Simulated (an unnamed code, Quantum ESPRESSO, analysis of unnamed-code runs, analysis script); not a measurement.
# Where V_O puts its levels in Na2MoO4 (Fd-3m) (Quantum ESPRESSO)

At which Fermi levels does V_O in Na2MoO4 (Fd-3m) change its charge? Model: a cell of 56 host atoms with 1 O taken out.

Method: Quantum ESPRESSO plane-wave DFT, PBEsol, GBRV 1.5 PBEsol potentials, in Quantum ESPRESSO 7.5.

## Step 1: Starting point

The cell holds 55 atoms: 16 Na, 8 Mo and 31 O. Its edges and angles: a = 9.086 Å, b = 9.086 Å, c = 9.086 Å, α = 90.0°, β = 90.0°, γ = 90.0°. It derives from Na2MoO4 (space group Fd-3m). Nearest the centre at fractional (0.387, 0.613, 0.613): Mo20 at 1.77 Å, Na2 at 2.39 Å, Na14 at 2.39 Å, Na10 at 2.39 Å, O38 at 2.90 Å, O48 at 2.90 Å, O35 at 2.90 Å, O25 at 3.22 Å.

Coordinates:

```xyz
55
Lattice="9.0857 0.0000 0.0000 0.0000 9.0857 0.0000 0.0000 0.0000 9.0857" Properties=species:S:1:pos:R:3 pbc="T T T"
Na    1.1357    1.1357    1.1357
Na    1.1357    5.6786    5.6786
Na    5.6786    1.1357    5.6786
Na    5.6786    5.6786    1.1357
Na    1.1357    3.4071    3.4071
Na    1.1357    7.9500    7.9500
Na    5.6786    3.4071    7.9500
Na    5.6786    7.9500    3.4071
Na    3.4071    3.4071    1.1357
Na    3.4071    7.9500    5.6786
Na    7.9500    3.4071    5.6786
Na    7.9500    7.9500    1.1357
Na    3.4071    1.1357    3.4071
Na    3.4071    5.6786    7.9500
Na    7.9500    1.1357    7.9500
Na    7.9500    5.6786    3.4071
Mo    0.0000    0.0000    4.5429
Mo    0.0000    4.5429    0.0000
Mo    4.5429    0.0000    0.0000
Mo    4.5429    4.5429    4.5429
Mo    2.2714    2.2714    6.8143
Mo    2.2714    6.8143    2.2714
Mo    6.8143    2.2714    2.2714
Mo    6.8143    6.8143    6.8143
O     3.2959    3.2959    7.8388
O     3.2959    7.8388    3.2959
O     7.8388    3.2959    3.2959
O     7.8388    7.8388    7.8388
O     3.5184    1.0245    1.0245
O     8.0612    1.0245    5.5674
O     8.0612    5.5674    1.0245
O     1.0245    1.0245    3.5184
O     1.0245    5.5674    8.0612
O     5.5674    1.0245    8.0612
O     5.5674    5.5674    3.5184
O     1.0245    3.5184    1.0245
O     1.0245    8.0612    5.5674
O     5.5674    3.5184    5.5674
O     5.5674    8.0612    1.0245
O     1.2469    1.2469    7.8388
O     1.2469    5.7898    3.2959
O     5.7898    1.2469    3.2959
O     5.7898    5.7898    7.8388
O     1.2469    3.2959    5.7898
O     1.2469    7.8388    1.2469
O     5.7898    3.2959    1.2469
O     5.7898    7.8388    5.7898
O     3.5184    3.5184    3.5184
O     3.5184    8.0612    8.0612
O     8.0612    3.5184    8.0612
O     8.0612    8.0612    3.5184
O     3.2959    1.2469    5.7898
O     3.2959    5.7898    1.2469
O     7.8388    1.2469    1.2469
O     7.8388    5.7898    5.7898
```

Known beforehand: the electronic dielectric constant, 2.94, and the static one, 6.43, computed on the host (DFPT, PBEsol (unnamed code)).

The cell's shortest repeat is 9.1 Å.

## Step 2: Quantum ESPRESSO: the charge states

Each charge needs its own total energy at its own relaxed structure. Quantum ESPRESSO starts from the structures that the unnamed code relaxed in the same cell. A uniform background keeps charged cells neutral.

Method: Quantum ESPRESSO plane-wave DFT, PBEsol, GBRV 1.5 PBEsol potentials. One state in full; the table below says how the others differ.

The input, pw.in:

```
&CONTROL
  calculation = 'relax'
  prefix = 'pwscf'
  outdir = './tmp'
  pseudo_dir = './pseudo'
  tprnfor = .true.
  disk_io = 'low'
  nstep = 70
  forc_conv_thr = 0.00078
  etot_conv_thr = 0.0001
/
&SYSTEM
  ibrav = 0
  nat = 55
  ntyp = 3
  ecutwfc = 40
  ecutrho = 324
  nbnd = 225
  occupations = 'fixed'
  nspin = 2
  starting_magnetization(1) = 0.0556
  starting_magnetization(2) = 0.0357
  starting_magnetization(3) = 0.0833
  tot_magnetization = 1
  tot_charge = 1
  nosym = .true.
/
&ELECTRONS
  conv_thr = 6d-08
  electron_maxstep = 100
  mixing_beta = 0.3
/
&IONS
  ion_dynamics = 'bfgs'
/
ATOMIC_SPECIES
Na    22.9898 na_pbesol_v1.5.uspp.F.UPF
Mo    95.9500 mo_pbesol_v1.uspp.F.UPF
O     15.9990 o_pbesol_v1.2.uspp.F.UPF
CELL_PARAMETERS angstrom
   9.0857303839    0.0000000000    0.0000000000
   0.0000000000    9.0857303839    0.0000000000
   0.0000000000    0.0000000000    9.0857303839
ATOMIC_POSITIONS crystal
Na     0.1241376640    0.1255426647    0.1261911472
Na     0.1010713505    0.6314568456    0.6321195813
[... 7 atom lines left out ...]
Na     0.3679275081    0.8982890951    0.6321060761
[... 3 atom lines left out ...]
Na     0.3679191222    0.6314527457    0.8989388902
[... 5 atom lines left out ...]
Mo     0.5168502305    0.4825339639    0.4832169701
[... 5 atom lines left out ...]
O      0.3657206396    0.8577063987    0.3756057183
[... 8 atom lines left out ...]
O      0.6192500118    0.6083786983    0.3808334107
[... 2 atom lines left out ...]
O      0.6192623009    0.3801453075    0.6090495558
[... 2 atom lines left out ...]
O      0.1417044672    0.6337099308    0.3756095558
[... 1 atom line left out ...]
O      0.6243571181    0.6336695601    0.8582612945
O      0.1416774051    0.3749394266    0.6343752048
[... 2 atom lines left out ...]
O      0.6243659889    0.8576063317    0.6343247399
O      0.3909938113    0.3801715764    0.3808308793
[... 6 atom lines left out ...]
O      0.8496960102    0.6337386198    0.6344030654
K_POINTS crystal
1
0.25 0.25 0.25 1.0
```

The input, pp_potential.in:

```
&INPUTPP
  prefix = 'pwscf'
  outdir = './tmp'
  filplot = 'potential.dat'
  plot_num = 11
/
&PLOT
  nfile = 1
  filepp(1) = 'potential.dat'
  iflag = 3
  output_format = 6
  fileout = 'potential.cube'
/
```

Started as:

```
OMP_NUM_THREADS=1 mpirun -n 2 pw.x -in pw.in > pw.out
OMP_NUM_THREADS=1 mpirun -n 2 pp.x -in pp_potential.in > pp_potential.out
```

What it wrote:

```text
[shortened: banners, details of potentials and solvers, and blank lines are left out]
     Message from routine setup:
     the system is metallic, specify occupations
     bravais-lattice index     =            0
     lattice parameter (alat)  =      17.1695  a.u.
     unit-cell volume          =    5061.4638 (a.u.)^3
     number of atoms/cell      =           55
     number of atomic types    =            3
     number of electrons       =       441.00 (up: 221.00, down: 220.00)
     number of Kohn-Sham states=          225
     kinetic-energy cutoff     =      40.0000  Ry
     charge density cutoff     =     324.0000  Ry
     scf convergence threshold =      6.0E-08
     mixing beta               =       0.3000
     number of iterations used =            8  plain     mixing
     energy convergence thresh.=      1.0E-04
     force convergence thresh. =      7.8E-04
     Exchange-correlation= SLA  PW   PSX  PSC
                           (   1   4  10   8   0   0   0)
     nstep                     =           70
     crystal axes: (cart. coord. in units of alat)
               a(1) = (   1.000000   0.000000   0.000000 )
               a(2) = (   0.000000   1.000000   0.000000 )
               a(3) = (   0.000000   0.000000   1.000000 )
     PseudoPot. # 1 for Na read from file:
     na_pbesol_v1.5.uspp.F.UPF
     Pseudo is Ultrasoft, Zval =  9.0
[...]
PseudoPot. # 2 for Mo read from file:
     mo_pbesol_v1.uspp.F.UPF
     Pseudo is Ultrasoft + core correction, Zval = 14.0
[...]
PseudoPot. # 3 for O  read from file:
     o_pbesol_v1.2.uspp.F.UPF
[...]
number of scf cycles    =   1
     number of bfgs steps    =   0
     energy             new  =   -3640.5242663835 Ry
     new trust radius        =       0.0028255289 bohr
[...]
ATOMIC_POSITIONS (crystal)
Na               0.1241385519        0.1255437537        0.1261925186
[...]
Self-consistent Calculation
     iteration #  1     ecut=    40.00 Ry     beta= 0.30
     total energy              =   -3640.52428519 Ry
     estimated scf accuracy    <       0.00001188 Ry
     total magnetization       =     1.00 Bohr mag/cell
[...]
iteration #  6     ecut=    40.00 Ry     beta= 0.30
[...]
k = 0.2500 0.2500 0.2500 ( 21641 PWs)   bands (ev):
   -56.7148 -56.1753 -56.1741 -56.1740 -56.1163 -56.1155 -56.1155 -56.0756
[...]
k = 0.2500 0.2500 0.2500 ( 21641 PWs)   bands (ev):
   -56.3385 -56.1753 -56.1742 -56.1741 -56.1162 -56.1154 -56.1154 -56.0768
[...]
highest occupied, lowest unoccupied level (ev):     5.3469    6.6306
!    total energy              =   -3640.52428694 Ry
     estimated scf accuracy    <       0.00000002 Ry
[...]
total magnetization       =     1.00 Bohr mag/cell
     absolute magnetization    =     1.13 Bohr mag/cell
     convergence has been achieved in   6 iterations
     Forces acting on atoms (cartesian axes, Ry/au):
     atom    1 type  1   force =     0.00000122   -0.00000812   -0.00000409
[...]
Total force =     0.003618     Total SCF correction =     0.000189
[...]
bfgs converged in   2 scf cycles and   1 bfgs steps
[...]
End of BFGS Geometry Optimization
     Final energy             =   -3640.5242869408 Ry
[...]
ATOMIC_POSITIONS (crystal)
Na               0.1241385519        0.1255437537        0.1261925186
[...]
JOB DONE.
```

Elapsed: 12 min, on 2 MPI ranks of Arm Neoverse V2, shared host; peak memory 2.3 GiB; 23 min of CPU time.

The runs, on 2 MPI ranks of Arm Neoverse V2, shared host:

```
charge  moment held (μB)                k-points  occupations    outcome  force calls  largest force component (eV/Å)    time
     0           no spin  one point at (¼, ¼, ¼)        fixed  converged            2                           0.018   6 min
    +1                 1  one point at (¼, ¼, ¼)        fixed  converged            2                           0.019  12 min
    −1                 1  one point at (¼, ¼, ¼)        fixed  converged            2                           0.020  18 min
    +2           no spin  one point at (¼, ¼, ¼)        fixed  converged            3                           0.018   8 min
```

## Step 3: Corrections and levels

A charged cell interacts with its periodic copies and the background. The energy of a point charge, screened by the host's static dielectric constant, removes the leading part. The potential at far atoms (Gaussian weight of 0.7 Å), less the host's and less the model's, gives a shift, which enters times the charge.

The host is the defect-free supercell at the same k-points; band edges come from the unit cell, dense mesh. Chemical potentials: Mo (bcc), Na (bcc) and O (O2 molecule), in the same program.

Quantum ESPRESSO, by state, in eV:

```
charge  moment (μB)  energy over the host, electrons at the valence top  point-charge term  shift at far sites  its spread  correction
    −1            1                                             445.931              0.350               0.002       0.051       0.348
     0            0                                             441.657              0.000              -0.103       0.055       0.000
    +1            1                                             439.101              0.350              -0.132       0.033       0.218
    +2            0                                             436.094              1.399              -0.225       0.180       0.949
```

Potentials at atomic sites for charge −1, some of the atoms:

```
atom  distance from the model charge, at the starting site (Å)  potential less the host's (eV)  point-charge model (eV)
Mo20                                                     2.164                           1.833                    0.363
 Na2                                                     2.480                          -0.386                    0.246
 O38                                                     3.006                           0.724                    0.100
 O41                                                     3.212                          -0.050                    0.059
 O25                                                     3.223                          -0.084                    0.057
 O33                                                     3.501                          -0.091                    0.012
Mo21                                                     3.721                          -0.058                   -0.010
 Na7                                                     3.852                          -0.063                   -0.040
 O53                                                     4.326                          -0.072                   -0.023
Na13                                                     4.902                          -0.070                   -0.082
 Na4                                                     4.936                          -0.105                   -0.083
Mo19                                                     5.063                          -0.145                   -0.122
 O45                                                     5.375                          -0.116                   -0.130
 O27                                                     5.426                          -0.063                   -0.130
 O51                                                     5.560                          -0.155                   -0.130
 O32                                                     5.563                          -0.158                   -0.131
 O30                                                     6.404                          -0.148                   -0.144
 Na1                                                     6.681                          -0.232                   -0.173
 O54                                                     7.432                          -0.063                   -0.197
```

Levels between the charges obtained, the lowest state of each, in eV from the valence top:

```
  level  corrected  uncorrected
(+2/+1)      2.276        3.007
 (+1/0)      2.338        2.556
 (0/−1)      4.623        4.275
```

Chemical potentials of the elements' reference phases in the same program. Formation energies (elemental references), with the Fermi level at the valence top and at the conduction bottom (gap 4.46 eV):

```
charge  at valence top (eV)  at conduction bottom (eV)  correction included (eV)
    +2                 0.59                       9.51                      0.95
    +1                 2.87                       7.33                      0.22
     0                 5.21                       5.21                      0.00
    −1                 9.83                       5.37                      0.35
```

Fermi level (eV), lowest formation energy (eV) and a bar from the least value:
```
     0.00       0.59 
     0.41       1.40 #####
     0.81       2.21 ###########
     1.22       3.02 ################
     1.62       3.83 #####################
     2.03       4.64 ##########################
     2.43       5.21 ##############################
     2.84       5.21 ##############################
     3.24       5.21 ##############################
     3.65       5.21 ##############################
     4.05       5.21 ##############################
     4.46       5.21 ##############################
```

## Step 4: What came out

```yaml
gap_of_the_host: 4.46 eV
level_plus_2_plus_1: 2.28 eV above the valence top
level_plus_1_over_0: 2.34 eV above the valence top
formation_energy_at_charge_plus_2_fermi_level_at_the_valence_top_the_exchanged_atoms_from_their_elements: 0.59 eV
formation_energy_at_charge_plus_1_fermi_level_at_the_valence_top_the_exchanged_atoms_from_their_elements: 2.87 eV
formation_energy_at_charge_0_fermi_level_at_the_valence_top_the_exchanged_atoms_from_their_elements: 5.21 eV
```

**Reading.** With Quantum ESPRESSO, V_O has (+2/+1) at 2.28 and (+1/0) at 2.34 eV above the valence top, in a gap of 4.46 eV (charges −1 to +2 were run). The largest correction, 0.949 eV at charge +2, is 1.399 eV from the point charge and -0.450 eV from the shift. Of the steps between neighbouring charges, (0/−1) (4.62 eV) lies outside the gap. Where such a step puts a carrier into a host band, it costs more at these k-points than at the band edge (no band-filling term is applied), and its value means little; where the carrier stays bound, the too small gap or a large relaxation puts the step outside. The largest move off an ideal site is 0.3 Å at charge +1 and 2.9 Å at +2; each charge was relaxed from one start, so a lower structure may have been missed. The potential shift scatters over the far sites; times the charge that is up to 0.36 eV, a measure of how far the corrections hold. The elemental reference is the O2 molecule, taken at 0 K, with no correction of the binding and no zero-point energy. Keep in mind: one k-point off the zone centre stands for the whole zone; PBEsol makes the gap too small and tends to spread out bound carriers.

[Logs are printed without paths, hosts, clocks, repeated set-up lines and the standing remarks that a program may print on its own settings, such as how far it seeks lower states.]

[Hosts, paths, dates, database ids (printed as entryN), source tags and the programs' standing remarks are cut or masked in the printed files.]

[Where a table of states has a column of steps, it counts the stored structures, which are thinned; the runs took as many ionic steps or more.]

[For some hosts the program warned that the k-mesh of the response run may be too coarse for force constants and the static dielectric constant; such warnings are not shown here.]
